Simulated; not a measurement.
# Magnetic state of TiNi from several starts

Aim: find out whether TiNi carries moments, and which collinear order costs least.

Main program and level: unnamed code; PBEsol; plane-wave spin-polarised DFT, collinear, default PAW files, self-consistent single point.

**1. The starting structure**

Symmetry: Pm-3m, No. 221, cubic system. Conventional cell: a = 3.015 Å, b = 3.015 Å, c = 3.015 Å, α = 90.00°, β = 90.00°, γ = 90.00°. Nearest to Ti lie 8 Ni at 2.61 Å. Nearest to Ni lie 8 Ti at 2.61 Å. Farther neighbours are not listed.

**2. Start 1: ferro +**

The density is converged from the given moments; the state reached depends on that start.

All moments start parallel, the simplest order.

input.yaml reads:

```yaml
crystal:
  lattice:
    - [3.015, 0.0, 0.0]
    - [0.0, 3.015, 0.0]
    - [0.0, 0.0, 3.015]
  atoms:
    - { symbol: Ti, position: [0.5, 0.5, 0.5] }
    - { symbol: Ni, position: [0.0, 0.0, 0.0], spin: 1.0 }
magnetization:
  spin_polarized: true
kpoints:
  mp_grid: { grid: [14, 14, 14] }
hamiltonian:
  xc: pbesol
scf:
  occupations: { method: fermi_dirac, width: 0.15 }
  lower_state_search: "off"
checkpoint:
  write: ground.run
  compress: false
  write_wavefunctions: false
  write_every: 100000
output:
  write_density: true
  write_potential: true
  elf: true
  volumetric_format: npy
```

The run is started by

```bash
> dft run input.yaml --threads 2 --pin off --max-ram 5120MiB --backend cpu --events-out ev --progress --plain --runs-dir out
```

Numbers of over 12 decimals in the logs are rounded to 6 here.

The program printed:

```text
band count auto-derived: 21 (N_el = 30.0; filled up to band 15; 20 by the electrons, moments and atoms)
Engine: dft, aarch64-unknown-linux-gnu
Pseudopotentials: kind: paw
Pseudopotential: Ti, paw, valence charge 12, recommended cutoff 420 eV (normal), Ti.paw
Pseudopotential: Ni, paw, valence charge 18, recommended cutoff 420 eV (normal), Ni.paw
Functional definition: PBEsol
  exchange = pbesol_x
  correlation = pbesol_c
Crystal: 2 atoms, lattice volume = 27.407 Å³
Basis set: ecut = 420 eV, 515 PW (Γ)
Bands: 21, of which v1, the nominal top of the filled ones, is band 15 counted from 1 (14 counted from 0)
Symmetry: 48 space group operations
Space group: Pm-3m (ITA 221), of the structure as read, at distance tolerance 3.0e-5 Å
Magnetic group: BNS 221.92 (UNI 1594), of the structure as read, at distance tolerance 3.0e-5 Å
k-points: 120 of 2744
Non-local potential: Ti, projectors of the file, l = 0: 3, l = 1: 2, l = 2: 3, l = 3: 1
Non-local potential: Ni, projectors of the file, l = 0: 3, l = 1: 2, l = 2: 3, l = 3: 1
PAW form: soft (Blöchl's): semilocal exchange-correlation on the pseudo side does not see the compensation charge
PAW frozen core: Ti, regenerated for the run's functional, and the local potential with it (the file was generated under x = pbe(κ = 0.804, μ = 0.219515), c = pbe(β = 0.066725))
PAW frozen core: Ni, regenerated for the run's functional, and the local potential with it (the file was generated under x = pbe(κ = 0.804, μ = 0.219515), c = pbe(β = 0.066725))
PAW one-centre angular grid: Ti, 590 points (default); XC on 64 Gauss nodes
PAW one-centre angular grid: Ni, 590 points (default); XC on 64 Gauss nodes
Initial density: superposition of atomic densities (chi_scale 0.1, normalization cell)
Starting moments: Σ|m| = 1 μB on 1 of 2 sites
Initial wavefunctions: pseudopotential atomic-orbital guess
Functional: x = pbesol(κ = 0.804, μ = 0.123457), c = pbesol(β = 0.046)
SCF iter   1: F=—  HF=-8280.678096 eV  |F-HF|=—  |Δ(HF+E_count)|=         —  Δρ=1.37e-1 (↑5.08e-2 ↓1.37e-1)  dr2=8.53e0  dr2_m=1.11e0  M=0.199 μB ∫|m|=0.212 μB  β_m=0.30  ethr=3.10e-3  ⟨swp⟩=4.1  Hψ=18168  notcnv=0
preconditioner: auto → none  [metal: Δε(μ)=0.005 eV  Ē_g=6.988 eV  σ=0.150 eV  W_gap=0.01  n_scr=6 (ndim 8)  ℏωp=26.5 eV  f_vac=0.000  D(μ)=1.56/eV (n_scr^D=18)  sad-step TF]
SCF iter   2: F=—  HF=-8280.001578 eV  |F-HF|=—  |Δ(HF+E_count)|=   6.77e-1  Δρ=8.60e-2 (↑8.60e-2 ↓3.61e-2)  dr2=2.18e0  dr2_m=1.94e-1  M=0.420 μB ∫|m|=0.434 μB  β_m=0.30  ethr=3.10e-3  ⟨swp⟩=3.7  Hψ=11956  notcnv=0  defer=2
SCF iter   3: F=—  HF=-8279.708037 eV  |F-HF|=—  |Δ(HF+E_count)|=   2.94e-1  Δρ=6.31e-2 (↑1.44e-2 ↓6.31e-2)  dr2=9.49e-1  dr2_m=3.25e-1  M=0.250 μB ∫|m|=0.263 μB  β_m=0.30  ethr=3.10e-3  ⟨swp⟩=2.0  Hψ=9745  notcnv=0
SCF iter   4: F=—  HF=-8279.650650 eV  |F-HF|=—  |Δ(HF+E_count)|=   5.74e-2  Δρ=2.77e-2 (↑2.77e-2 ↓2.00e-2)  dr2=2.47e-2  dr2_m=1.36e-1  M=0.281 μB ∫|m|=0.291 μB  β_m=0.30  ethr=3.10e-3  ⟨swp⟩=2.0  Hψ=7349  notcnv=0
SCF iter   5: F=—  HF=-8279.665574 eV  |F-HF|=—  |Δ(HF+E_count)|=   1.49e-2  Δρ=3.07e-2 (↑1.41e-2 ↓3.07e-2)  dr2=1.09e-1  dr2_m=1.19e-1  M=0.225 μB ∫|m|=0.234 μB  β_m=0.30  ethr=8.22e-5  ⟨swp⟩=2.0  Hψ=9662  notcnv=0
SCF iter   6: F=—  HF=-8279.663711 eV  |F-HF|=—  |Δ(HF+E_count)|=   1.86e-3  Δρ=1.89e-2 (↑1.89e-2 ↓1.40e-2)  dr2=7.97e-3  dr2_m=6.74e-2  M=0.218 μB ∫|m|=0.227 μB  β_m=0.30  ethr=8.22e-5  ⟨swp⟩=2.5  Hψ=8348  notcnv=0
SCF iter   7: F=—  HF=-8279.667887 eV  |F-HF|=—  |Δ(HF+E_count)|=   4.18e-3  Δρ=1.45e-2 (↑1.45e-2 ↓1.42e-2)  dr2=5.57e-5  dr2_m=5.15e-2  M=0.191 μB ∫|m|=0.199 μB  β_m=0.30  ethr=2.66e-5  ⟨swp⟩=1.0  Hψ=5236  notcnv=0
SCF iter   8: F=—  HF=-8279.671263 eV  |F-HF|=—  |Δ(HF+E_count)|=   3.38e-3  Δρ=1.28e-2 (↑1.28e-2 ↓1.15e-2)  dr2=4.98e-4  dr2_m=3.71e-2  M=0.171 μB ∫|m|=0.178 μB  β_m=0.30  ethr=1.86e-7  ⟨swp⟩=2.2  Hψ=8812  notcnv=0
SCF iter   9: F=—  HF=-8279.673509 eV  |F-HF|=—  |Δ(HF+E_count)|=   2.25e-3  Δρ=1.07e-2 (↑1.03e-2 ↓1.07e-2)  dr2=6.53e-5  dr2_m=2.78e-2  M=0.152 μB ∫|m|=0.158 μB  β_m=0.30  ethr=1.86e-7  ⟨swp⟩=2.1  Hψ=7877  notcnv=0
SCF iter  10: F=—  HF=-8279.675192 eV  |F-HF|=—  |Δ(HF+E_count)|=   1.68e-3  Δρ=9.16e-3 (↑8.87e-3 ↓9.16e-3)  dr2=2.63e-5  dr2_m=2.04e-2  M=0.136 μB ∫|m|=0.141 μB  β_m=0.30  ethr=1.86e-7  ⟨swp⟩=2.0  Hψ=8155  notcnv=0
[...]
spin-set hold released at iteration 10 (site moments contracting): the magnetisation degrees of freedom join the quasi-Newton model from the next iteration; the mixer history was flushed
[...]
SCF iter  14: F=—  HF=-8279.680152 eV  |F-HF|=—  |Δ(HF+E_count)|=   1.76e-3  Δρ=5.12e-4 (↑4.85e-4 ↓5.12e-4)  dr2=5.60e-5  dr2_m=4.92e-5  M=0.024 μB ∫|m|=0.025 μB  β_m=0.78  ethr=1.86e-8  ⟨swp⟩=3.0  Hψ=11245  notcnv=0
SCF iter  15: F=—  HF=-8279.680194 eV  |F-HF|=—  |Δ(HF+E_count)|=   4.16e-5  Δρ=3.16e-4 (↑3.16e-4 ↓2.57e-4)  dr2=1.36e-6  dr2_m=2.05e-5  M=0.017 μB ∫|m|=0.017 μB  β_m=0.89  ethr=1.86e-8  ⟨swp⟩=2.0  Hψ=7820  notcnv=0
SCF iter  16: F=—  HF=-8279.680231 eV  |F-HF|=—  |Δ(HF+E_count)|=   3.65e-5  Δρ=2.66e-4 (↑1.68e-4 ↓2.66e-4)  dr2=3.22e-5  dr2_m=2.75e-6  M=0.006 μB ∫|m|=0.006 μB  β_m=0.73  ethr=4.52e-9  ⟨swp⟩=2.6  Hψ=9878  notcnv=0
SCF iter  17: F=—  HF=-8279.680223 eV  |F-HF|=—  |Δ(HF+E_count)|=   7.04e-6  Δρ=1.16e-4 (↑1.16e-4 ↓5.19e-5)  dr2=3.29e-6  dr2_m=1.46e-6  M=0.004 μB ∫|m|=0.004 μB  β_m=0.82  ethr=4.52e-9  ⟨swp⟩=2.5  Hψ=9527  notcnv=0
SCF iter  18: F=—  HF=-8279.680225 eV  |F-HF|=—  |Δ(HF+E_count)|=   1.98e-6  Δρ=3.34e-5 (↑1.89e-5 ↓3.34e-5)  dr2=2.43e-7  dr2_m=8.63e-8  M=0.001 μB ∫|m|=0.001 μB  β_m=0.83  ethr=4.52e-9  ⟨swp⟩=2.0  Hψ=7919  notcnv=0
iter 19 did not close the SCF: its close was put off for a magnetic moment that had not settled (scf_convergence_deferred on its scf_iter line)
SCF iter  19: F=-8279.680226 eV  HF=-8279.680226 eV  |F-HF|=1.81e-8  |Δ(HF+E_count)|=   1.20e-7  Δρ=8.91e-6 (↑8.91e-6 ↓2.70e-6)  dr2=2.35e-8  dr2_m=5.40e-9  M=0.000 μB ∫|m|=0.000 μB  β_m=0.90  ethr=3.33e-10  ⟨swp⟩=3.4  Hψ=13038  notcnv=0
iter 20 did not close the SCF: its close was put off for a magnetic moment that had not settled (scf_convergence_deferred on its scf_iter line)
SCF iter  20: F=-8279.680226 eV  HF=-8279.680226 eV  |F-HF|=3.42e-10  |Δ(HF+E_count)|=   6.66e-9  Δρ=1.46e-6 (↑1.16e-6 ↓1.46e-6)  dr2=8.03e-11  dr2_m=4.16e-10  M=0.000 μB ∫|m|=0.000 μB  β_m=0.95  ethr=7.82e-11  ⟨swp⟩=1.0  Hψ=12044  notcnv=0
SCF iter  21: F=-8279.680226 eV  HF=-8279.680226 eV  |F-HF|=1.09e-11  |Δ(HF+E_count)|=  8.95e-10  Δρ=2.91e-7 (↑2.22e-7 ↓2.91e-7)  dr2=8.73e-12  dr2_m=1.43e-11  M=0.000 μB ∫|m|=0.000 μB  ethr=1.00e-12  ⟨swp⟩=1.8  Hψ=14036  notcnv=0
WARN: the starting moments were not kept: the SCF closed with an absolute magnetisation of 1.6e-5 μB, where they sum to 1 μB in size (1 site). That is at most 0.1 of that sum. Measured as dr2_m measures the in/out step, that magnetisation stands 7.7e-11 eV from none, at or under the dr2_threshold of 1.0e-7 eV: it is no larger than a step whose dr2_m would equal this threshold. The system may hold no moment; this SCF  [...]
SCF 1 converged in 21 iterations: F = -8279.680226 eV  dr2 = 8.73e-12
  greatest PAW one-centre occupation: 1.001 electrons in one spin orbital (limit 2), on the Ni atom at site 1 (counted from 0), in its partial waves of l = 1
SCF converged after 21 iterations
Magnetization: 0.0000 μB (15.0000 up, 15.0000 down)
Absolute magnetization: 0.0000 μB (∫|ρ↑−ρ↓|, with the PAW one-centre terms)
Spin contamination: 0.0000 ħ² per cell (⟨S²⟩ above its minimum at these occupations)
Per-site moments (μB) at R_I (Å): [(1.0122099135553328e-5, 1.077065), (1.4240564876341542e-6, 1.077065)]
Free energy (F): -8279.680226 eV
Harris-Foulkes:  -8279.680226 eV  (|F-HF|=1.09e-11)
Internal energy: -8279.475101 eV  (E = F + TS)
E sigma→0 (E₀):  -8279.577664 eV
Entropy (-TS):   -0.205124 eV (-102.562 meV/atom)
Fermi energy:    15.796003 eV
--- Per-component energies (eV) ---
  E_band       = -462.264384
  E_kinetic    = 555.144928
  E_local      = -4627.338182  (includes V_loc(G=0)·N_el)
  E_nonlocal   = 643.386505
  E_hartree    = 1944.929981
  E_xc         = -181.616257
  E_vxc        = -231.409859  (∫ρ·V_xc dr)
  E_paw        = -2616.109571  (= ΣΔE_a)
  E_vpaw       = -691.908546  (= ΣTr[D̂ρ^β])
  E_aug_tail   = 0.000588  (compensation charges beyond the density's cutoff)
  E_ewald      = -3998.209765
  E_core_change = 0.336673  (= ΣΔE_core)
  E_smearing   = -0.205124  (= −TS)
  E_closure    = 0.000000  (closes the sum)
  Σ components = -8279.680226   (vs F -8279.680226, Δ=0.00e0)
--- Band table (eV; the first three rows and the last of 240) ---
  k-point 0 ↑: bands = [... 11 lower, 13.8796, 13.8796, 13.8796, 16.2705, 16.2705, 18.3730, 18.3730, 18.3730, ... 2 higher]
  k-point 1 ↑: bands = [... 11 lower, 13.8726, 13.8726, 13.8932, 16.2300, 16.2864, 18.2408, 18.2408, 18.3568, ... 2 higher]
  k-point 2 ↑: bands = [... 11 lower, 13.8538, 13.8538, 13.9317, 16.1113, 16.3179, 17.9055, 17.9055, 18.3112, ... 2 higher]
  k-point 119 ↓: bands = [... 11 lower, 13.7280, 13.7280, 13.7280, 14.5862, 14.5862, 18.8946, 18.8946, 21.7310, ... 2 higher]
```

Elapsed: 7.9 s, on 2 threads of Arm Neoverse V2, shared host; peak memory 0.38 GiB.

The site moment vanishes on all atoms.

The run ends non-magnetic by the rule used here (no moment over 0.15 μB; the largest is 0.000).

Valence density in the ac plane at fractional y = 0.000, with atoms of Ni within 0.2 Å of it. It is the smooth field of the valence electrons, not physical close to the nuclei.

Values in e/Å³, 16 rows by 16 columns:
```
44 32 13  4  1  0  0  0  0  0  0  0  1  4 13 32
17 13  6  2  1  0  0  0  0  0  0  0  1  2  6 13
 5  4  2  1  1  0  0  0  0  0  0  0  1  1  2  4
 1  1  1  1  0  0  0  0  0  0  0  0  0  1  1  1
 1  0  0  0  0  0  0  0  0  0  0  0  0  0  0  0
 0  0  0  0  0  0  0  0  0  0  0  0  0  0  0  0
 0  0  0  0  0  0  0  0  0  0  0  0  0  0  0  0
 0  0  0  0  0  0  0  0  0  0  0  0  0  0  0  0
 0  0  0  0  0  0  0  0  0  0  0  0  0  0  0  0
 0  0  0  0  0  0  0  0  0  0  0  0  0  0  0  0
 1  0  0  0  0  0  0  0  0  0  0  0  0  0  0  0
 1  1  1  1  0  0  0  0  0  0  0  0  0  1  1  1
 5  4  2  1  1  0  0  0  0  0  0  0  1  1  2  4
17 13  6  2  1  0  0  0  0  0  0  0  1  2  6 13
44 32 13  4  1  0  0  0  0  0  0  0  1  4 13 32
61 44 17  5  1  1  0  0  0  0  0  1  1  5 17 44
```
Columns run along a (3.0 Å), rows up along c (3.0 Å). Atoms in or near the plane, at fractional coordinates: Ni at (0.00, 0.00).

ELF in the ac plane at fractional y = 0.000, with atoms of Ni within 0.2 Å of it. It is the smooth field of the valence electrons, not physical close to the nuclei.

Ten even steps from '0' (0.17) to '9' (0.73):
```
8742001343100247
5431001343100134
2210012444210012
0000123444321000
0001233333332100
0112333222333211
2334432111234433
3444432101234444
2334432111234433
0112333222333211
0001233333332100
0000123444321000
2210012444210012
5431001343100134
8742001343100247
9852000232000258
```
Columns run along a (3.0 Å), rows up along c (3.0 Å). Atoms in or near the plane, at fractional coordinates: Ni at (0.00, 0.00).

**3. Run 2 (antiferro q=(0,0,1/2) +−)**

Wavevectors q are in fractions of the reciprocal vectors of the first cell as typed.

Now an order with opposed moments, at the same cutoff and smearing.

The cell is doubled to 4 atoms to hold this order.

input.yaml, the sections that differ from step 2:

```yaml
crystal:
  lattice:
    - [3.015, 0.0, 0.0]
    - [0.0, 3.015, 0.0]
    - [0.0, 0.0, 6.03]
  atoms:
    - { symbol: Ti, position: [0.5, 0.5, 0.25] }
    - { symbol: Ti, position: [0.5, 0.5, 0.75] }
    - { symbol: Ni, position: [0.0, 0.0, 0.0], spin: 1.0 }
    - { symbol: Ni, position: [0.0, 0.0, 0.5], spin: -1.0 }
kpoints:
  mp_grid: { grid: [14, 14, 7] }
# magnetization, hamiltonian, scf, checkpoint: as in step 2
# output: removed
```

The program printed:

```text
[...]
Crystal: 4 atoms, lattice volume = 54.814 Å³
Basis set: ecut = 420 eV, 1069 PW (Γ)
Bands: 39, of which v1, the nominal top of the filled ones, is band 30 counted from 1 (29 counted from 0)
Symmetry: 16 space group operations
[...]
k-points: 144 of 1372
[...]
Starting moments: Σ|m| = 2 μB on 2 of 4 sites
Starting magnetic order: antiferromagnet; a translation exchanges its spin sublattices: spin-degenerate at every k-point
[...]
the translation (0, 0, 0.5) carries every atom to within crystal.symmetry.tolerance of an atom of its element with the starting moment reversed, but both spin channels are solved: the dense FFT box has an odd point count along it
SCF iter   1: F=—  HF=-16561.362585 eV  |F-HF|=—  |Δ(HF+E_count)|=         —  Δρ=1.02e-1 (↑1.02e-1 ↓1.02e-1)  dr2=1.70e1  dr2_m=2.14e0  M=0.000 μB ∫|m|=0.457 μB  β_m=0.30  ethr=3.10e-3  ⟨swp⟩=3.8  Hψ=34357  notcnv=0
[...]
spin=Collinear: Kerker preconditioning applied to the charge; magnetization (m = ρ↑ − ρ↓) channel mixes plain (no charge-response kernel on spin).
SCF iter   2: F=—  HF=-16560.001774 eV  |F-HF|=—  |Δ(HF+E_count)|=    1.36e0  Δρ=6.53e-2 (↑6.53e-2 ↓6.53e-2)  dr2=4.27e0  dr2_m=3.78e-1  M=0.000 μB ∫|m|=0.860 μB  β_m=0.30  ethr=3.10e-3  ⟨swp⟩=4.0  Hψ=25683  notcnv=0  defer=2
[...]
SCF iter  22: F=-16559.360451 eV  HF=-16559.360451 eV  |F-HF|=2.18e-10  |Δ(HF+E_count)|=  1.46e-11  Δρ=4.99e-7 (↑2.34e-7 ↓4.99e-7)  dr2=2.19e-10  dr2_m=1.82e-11  M=0.000 μB ∫|m|=0.000 μB  ethr=1.39e-12  ⟨swp⟩=1.0  Hψ=24159  notcnv=0
[...]
SCF 1 converged in 22 iterations: F = -16559.360451 eV  dr2 = 2.19e-10
[...]
SCF converged after 22 iterations
Magnetization: 0.0000 μB (30.0000 up, 30.0000 down)
Absolute magnetization: 0.0000 μB (∫|ρ↑−ρ↓|, with the PAW one-centre terms)
[...]
Per-site moments (μB) at R_I (Å): [(2.3246347027892086e-6, 1.077065), (2.3246347027661024e-6, 1.077065), (2.0461708762518032e-6, 1.077065), (2.987308093749349e-6, 1.077065)]
Free energy (F): -16559.360451 eV
[...]
Internal energy: -16558.950203 eV  (E = F + TS)
E sigma→0 (E₀):  -16559.155327 eV
Entropy (-TS):   -0.410248 eV (-102.562 meV/atom)
Fermi energy:    15.796002 eV
[...]
```

It took 33 s on 2 threads; peak memory 0.65 GiB.

The site moment vanishes on all atoms.

The run ends non-magnetic by the rule used here (no moment over 0.15 μB; the largest is 0.000).

**4. Outcome**

| Property | Result |
| --- | --- |
| lowest state found | non-magnetic |
| starts that kept a moment | 0 of 2 |

In words: None of the 2 starts keeps a moment, so these runs find no magnetism at this level; orders in larger cells may still exist. The runs' energies spread over under 0.001 meV an atom.

To bear in mind: Only free energies at a smearing of 0.15 eV are compared; with states at the Fermi level the differences shift at zero width. Only 1 distinct end states were reached, which is no proof of the ground state: further patterns and wavevectors are not in the ranking. The cell is a database entry; whether it is the phase that this substance takes at low temperature was not checked, so the results belong to this structure alone. The program's own search for lower states was off in the run that this rests on.

[Logs and program files are shortened in this print: banners, set-up blocks, solver, clock and traceback lines can be left out without a mark of their own.]

[Logs are printed without paths, hosts, clocks, repeated set-up lines and the standing remarks that a program may print on its own settings, such as how far it seeks lower states.]

[Hosts, paths, dates, database ids (printed as entryN), source tags and the programs' standing remarks are cut or masked in the printed files.]

[Where a cell is said to come from a database of computed structures, the database is the Materials Project.]
